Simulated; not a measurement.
# N_O in Al2O3 (R-3c), charge −1, part 2 of 2

How does the lattice of Al2O3 (R-3c) respond to N_O at charge −1, and which states lie at the filling edge? The model is a cell of 80 host atoms with 1 O taken out and 1 N put in.

Plane-wave PAW DFT, PBEsol; relaxation and single points of a defect supercell at fixed charge in a uniform background.

So far: The starting structure; Relaxing the atoms, PBEsol.

## 3. Single point on the relaxed structure

Level of this step: plane-wave PAW DFT, PBEsol; single point of a charged defect supercell on the structure relaxed with PBEsol; PAW set soft_1.

Defect states can disperse in a cell of this size, so the energy is taken again at a 2×2×2 shifted mesh, on the relaxed structure. This run also reports how far each state near the gap is spread.

The sampling is now a 2×2×2 shifted mesh.

The input, qm1.point/input.yaml:

```yaml
crystal:
  checkpoint: "../qm1.relax.run"
  host: checkpoint
total_charge: -1
basis:
  ecutwfc: 420
  xc_grid: 2
hamiltonian:
  xc: pbesol
  pseudopotentials: { kind: paw, paw: { folder: soft_1 }, xc_functional: pbe }
kpoints:
  mp_grid: { grid: [2, 2, 2], shift: [0.5, 0.5, 0.5] }
scf:
  occupations: { method: fermi_dirac, width: 0.01 }
  max_iter: 100
output:
  forces: true
  eigenvalues: true
  charged_corrections:
    epsilon: [3.29, 3.29, 3.26]
    static_epsilon: [9.66, 9.66, 11.75]
    defect_position: [0.625, 0.277916, 0.472084]
  eigenstates: { localisation: true }
  populations: true
  band_densities: [{ bands: [v1, v1] }, { bands: [c1, c1] }]
  write_density: true
  write_potential: true
  volumetric_format: npy
checkpoint:
  read: "../qm1.relax.run"
  write: "../qm1.point.run"
  compress: false
  write_wavefunctions: false
  write_every: 100000
```

Run with:

```bash
$ dft run input.yaml --threads 4 --pin off --max-ram 7536MiB --backend cpu --events-out ev --progress --plain --runs-dir out
```

Numbers of over 12 decimals in the logs are rounded to 6 here.

Log:

```text
[...]
crystal.checkpoint: the structure is that of <dir>, a `relax` run, at its step 5: its result, under pbesol at a charge of -1 e; 80 atoms read, 0 with a starting moment; crystal.structure_sha256 for this input is
[...]
Crystal: 80 atoms, lattice volume = 684.717 Å³
Basis set: ecut = 420 eV, 13355 PW (Γ), exchange–correlation on 144×144×144 points (8 copies of the dense FFT grid, shifted against one another)
Bands: 272, of which v1, the nominal top of the filled ones, is band 192 counted from 1 (191 counted from 0)
Symmetry: 1 space group operations
[...]
k-points: 4 of 8 (time reversal used)
[...]
SCF iter   6: F=-43636.755065 eV  HF=-43636.755065 eV  |F-HF|=2.16e-9  |Δ(HF+E_count)|=   5.23e-8  Δρ=1.16e-6  dr2=7.44e-9  ethr=2.60e-11  ⟨swp⟩=8.2  Hψ=5486  notcnv=0
SCF 1 converged in 6 iterations: F = -43636.755065 eV  dr2 = 7.44e-9
[...]
SCF converged after 6 iterations
Free energy (F): -43636.755065 eV
[...]
Internal energy: -43636.755065 eV  (E = F + TS)
E sigma→0 (E₀):  -43636.755065 eV
Fermi energy:    11.483826 eV
[...]
--- Forces (eV/Å), atoms counted from 1 ---
  atom   1  Al     0.00086233    -0.00007991     0.00493099
  atom   2  Al    -0.00237544     0.00673053    -0.01116225
  [... 13 atoms left out ...]
  atom  16  O      0.00607565     0.01356228     0.00219483
  [... 1 atom left out ...]
  atom  18  O      0.00077099     0.00849088     0.00783195
  [... 22 atoms left out ...]
  atom  41  Al    -0.00368500     0.00789104     0.01318448
  [... 7 atoms left out ...]
  atom  49  N      0.01377559    -0.02444792    -0.00048284
  [... 3 atoms left out ...]
  atom  53  Al    -0.00535390     0.00322836    -0.00168083
  atom  54  Al     0.00113547     0.00762201     0.00092366
  [... 3 atoms left out ...]
  atom  58  O     -0.00585002     0.00210118    -0.00739181
  [... 6 atoms left out ...]
  atom  65  O      0.01177959     0.00122368    -0.00502578
  [... 14 atoms left out ...]
  atom  80  O     -0.01492735     0.00011539     0.00061956
  max |Σ_I F_I| component: 7.83e-7 eV/Å
[...]
F Makov-Payne    = n/a  (the rows are of the electrons' constant alone; dft place-levels tells what screens the charge)
[...]
--- Band table (eV) ---
[...]
[... further k-points left out ...]
--- Löwdin populations: 80 sites ---
  site symbol       q [e]
     0     Al      1.7565
     1     Al      1.8032
  [... 13 atoms left out ...]
    15      O      6.7818
  [... 1 atom left out ...]
    17      O      6.7821
  [... 22 atoms left out ...]
    40     Al      1.8032
  [... 7 atoms left out ...]
    48      N      6.0832
  [... 3 atoms left out ...]
    52     Al      1.7956
    53     Al      1.7956
  [... 3 atoms left out ...]
    57      O      6.7821
  [... 6 atoms left out ...]
    64      O      6.7779
  [... 14 atoms left out ...]
    79      O      6.7818
  spilling = 0.007976 (of n_electrons = 384.000000)
--- Band densities, each state counted as filled ---
  window                                       electrons  max residual (eV)  cut levels
  bands: [v1, v1]                               2.000000             2.7e-9           0
  bands: [c1, c1]                               2.000000             2.8e-4           0
```

Elapsed: 44 s, on 4 threads of Intel Xeon Platinum 8223CL at 3.00GHz (Skylake/Cascade Lake), shared host; peak memory 3.6 GiB.

Under PBEsol at a 2×2×2 shifted mesh the largest force component on this structure is 0.02 eV/Å.

States next to the filling edge at the first k-point, on the run's own zero (eigenstates.tsv). The participation number counts the atoms that a state is spread over, of 80; bands count from 0.

| spin | band | energy (eV) | occupation | participation | largest share on | share |
| --- | --- | --- | --- | --- | --- | --- |
| both | 186 | 7.295 | 2.00 | 25.8 | O80 | 0.10 |
| both | 187 | 7.379 | 2.00 | 42.4 | O9 | 0.04 |
| both | 188 | 7.430 | 2.00 | 48.3 | O80 | 0.03 |
| both | 189 | 8.036 | 2.00 | 4.5 | N49 | 0.45 |
| both | 190 | 8.435 | 2.00 | 4.0 | N49 | 0.48 |
| both | 191 | 9.077 | 2.00 | 2.5 | N49 | 0.63 |
| both | 192 | 13.888 | 0.00 | 78.9 | O39 | 0.01 |
| both | 193 | 15.360 | 0.00 | 78.4 | O38 | 0.02 |
| both | 194 | 16.370 | 0.00 | 65.1 | Al12 | 0.02 |
| both | 195 | 16.470 | 0.00 | 60.2 | Al11 | 0.03 |
| both | 196 | 16.573 | 0.00 | 72.8 | Al2 | 0.02 |

Under PBEsol at the first k-point of a 2×2×2 shifted mesh, the highest filled state is spread over 2 of 80 atoms, and the lowest empty one, 4.81 eV above it, is spread over 79 of 80 atoms.

Löwdin populations of the atoms near the centre, and their excess over far atoms of the same element, which can also hold differences between inequivalent host sites (the log counts sites from 0):

| atom | distance from the centre (Å) | electrons | excess |
| --- | --- | --- | --- |
| N49 | 0.03 | 6.083 | - |
| Al41 | 1.80 | 1.803 | 0.049 |
| Al2 | 1.81 | 1.803 | 0.049 |
| Al54 | 1.91 | 1.796 | 0.041 |
| Al53 | 1.92 | 1.796 | 0.041 |
| O80 | 2.59 | 6.782 | 0.004 |
| O16 | 2.59 | 6.782 | 0.004 |
| O58 | 2.67 | 6.782 | 0.004 |

Smooth density of the highest filled band in the bc plane at fractional x = 0.625, through the centre, with atoms of Al and N and O within 0.45 Å of it.

Ten steps, logarithmic in the rise over the least value, from '_' (0.0 Å⁻³) to '@' (1.1 Å⁻³), each cell a mean:
```
__________________________________________________________
__________________________________________________________
__________________________________________________________
__________________________________________________________
__________________________________________________________
__________________________________________________________
__________________________________________________________
__________________________________________________________
__________::----::________________________________________
______..__..==++++--..____________________________________
______::--::==####**--..__________________________________
______--++****##@@%%++--..________________________________
______..==**%%@@@@@@##==::____________________..__________
________::==**%%%%++++==::________________________________
__________::==++**++......________________________________
____________..::----::____________________________________
________________......____________________________________
__________________________________________________________
__________________________________________________________
__________________________________________________________
__________________________________________________________
__________________________________________________________
__________________________________________________________
__________________________________________________________
```
Columns run along b (10.3 Å), rows up along c (10.3 Å). Atoms in or near the plane, at fractional coordinates: Al at (0.07, 0.07), Al at (0.18, 0.18), N at (0.27, 0.48), Al at (0.08, 0.57), Al at (0.18, 0.67), O at (0.28, 0.97), Al at (0.57, 0.07), Al at (0.68, 0.18), O at (0.78, 0.47), Al at (0.57, 0.57), Al at (0.68, 0.68), O at (0.78, 0.97).

Smooth density of the lowest empty band in the bc plane at fractional x = 0.625, through the centre, with atoms of Al and N and O within 0.45 Å of it.

Ten steps, logarithmic in the rise over the least value, from '_' (0.02 × 1e-2 Å⁻³) to '@' (3.86 × 1e-2 Å⁻³), each cell a mean:
```
::::--====--++%%@@%%--::----::::::======::##@@@@**..------
......::====::++%%%%++..----....::..--==----**%%**::::--::
......__::==--::::==::..--==--..::....--==--::----__::----
--::....::--==--::::::--======--::..::--====--::::::--====
--------======--------==================++==--------======
----======++==--::..::--====----====++++++==--..::----==--
--::--------==--::......------::--==========--......::----
----::----::::--::......::====----==========--::::....--==
==--::::::....::::::__..--====================--..__..--==
==--::............::::::--============------======----====
==--::..__::====::..::--====++========::::==--::--======++
==----::..--**##**--__::----====--====::==##%%**..----====
::::::::::..==##%%##--__..::::::::--==--::##@@@@**..::--::
__......::....==####++..__....__....--==----##%%##::::--::
......__::::::__::==--____....__......------::----..::----
--::..::------::..______..::::::::..::--====----::----====
------========--::......::::::----==========------========
----======++++==::....::::::::----====++++==--..::--====--
------==========::..__..------::--==========--......--==--
==----========--::......::====------========--::::....--==
==================::____::======================::....--==
==========------====--::--============--::--======----==++
++========..--==::::----====++========::::==--::========++
==========::**%%##==::--==============--==##%%**::--======
```
Columns run along b (10.3 Å), rows up along c (10.3 Å). Atoms in or near the plane, at fractional coordinates: Al at (0.07, 0.07), Al at (0.18, 0.18), N at (0.27, 0.48), Al at (0.08, 0.57), Al at (0.18, 0.67), O at (0.28, 0.97), Al at (0.57, 0.07), Al at (0.68, 0.18), O at (0.78, 0.47), Al at (0.57, 0.57), Al at (0.68, 0.68), O at (0.78, 0.97).

Valence density in the bc plane at fractional x = 0.625, through the centre, with atoms of Al and N and O within 0.45 Å of it. It is the smooth field of the valence electrons, not physical close to the nuclei.

Ten steps, logarithmic in the rise over the least value, from '0' (0.1 e/Å³) to '9' (7.5 e/Å³), each cell a mean:
```
34322369985201344322589974102
45532146886311345421257875201
24542012455310134431013554200
12332100122200013332000122100
01222111110000011222111100000
11111112332000011211123321000
12221013444211122210023443211
22221002345421222221013454321
12222221233332122222111344321
00123443221222101122332212221
10023566531001100023565410011
22113578753101222114689741002
34322468875201344322589974102
45432246776311245431257875202
24442113455310134431013554200
12332100122210013332000122100
01222111100000001222111100000
11211112321000011211123321000
12221013444211122210023443211
22221002455421222221013454321
22222111234432122222111344322
01122333212222101123332212221
10013466521011100023565410011
22112579862001222114689741002
```
Columns run along b (10.3 Å), rows up along c (10.3 Å). Atoms in or near the plane, at fractional coordinates: Al at (0.07, 0.07), Al at (0.18, 0.18), N at (0.27, 0.48), Al at (0.08, 0.57), Al at (0.18, 0.67), O at (0.28, 0.97), Al at (0.57, 0.07), Al at (0.68, 0.18), O at (0.78, 0.47), Al at (0.57, 0.57), Al at (0.68, 0.68), O at (0.78, 0.97).

## 4. What came out

```json
{
 "charge": "−1",
 "total moment": "none, the run has no spin polarisation",
 "energy gained in the first finished relaxation of this state as set up": "2.84 eV, from the randomly displaced start",
 "largest displacement from the ideal sites": "0.06 Å",
 "neighbours of N49": "Al 1.82, Al 1.82, Al 1.89, Al 1.89, O 2.57, O 2.57 Å",
 "correction by place-levels, image charge and alignment (PBEsol)": "0.23 eV",
 "move of N49 off its site": "0.03 Å",
 "highest filled state at the first k-point": "spread over 2 of 80 atoms",
 "lowest empty state at the first k-point": "4.81 eV above it, spread over 79 of 80 atoms"
}
```

**Reading.** At charge −1 the cell relaxes by 2.84 eV from its start (a figure that depends in part on that start) in its first finished relaxation; after the last one (PBEsol) atoms stand up to 0.06 Å from the ideal sites; at the first k-point the highest filled state is spread over 2 of 80 atoms and the lowest empty one lies 4.81 eV above it. place-levels (PBEsol) holds charge −1 at 0 μB, and puts (0/−1) at 1.72 eV above the valence top, with a gap of 6.04 eV. The energy fell by 2.841 eV from the randomly displaced start; against the sites as typed, Al53 ends farthest off, by 0.06 Å, once the mean shift is taken out. Against a neutral run at the same places, place-levels reads the difference in charge as narrow (1.17 Å where it is widest against the cell, wide from 1.36 Å); the carrier so read can be that of either run. Keep in mind: PBEsol makes the gap too small and tends to spread out bound carriers.

[Logs are printed without paths, hosts, clocks, repeated set-up lines and the standing remarks that a program may print on its own settings, such as how far it seeks lower states.]

[Hosts, paths, dates, database ids (printed as entryN), source tags and the programs' standing remarks are cut or masked in the printed files.]

[A defect's name tells the site on which it was built; relaxed atoms can leave that site.]

[For some hosts the program warned that the k-mesh of the response run may be too coarse for force constants and the static dielectric constant; such warnings are not shown here.]
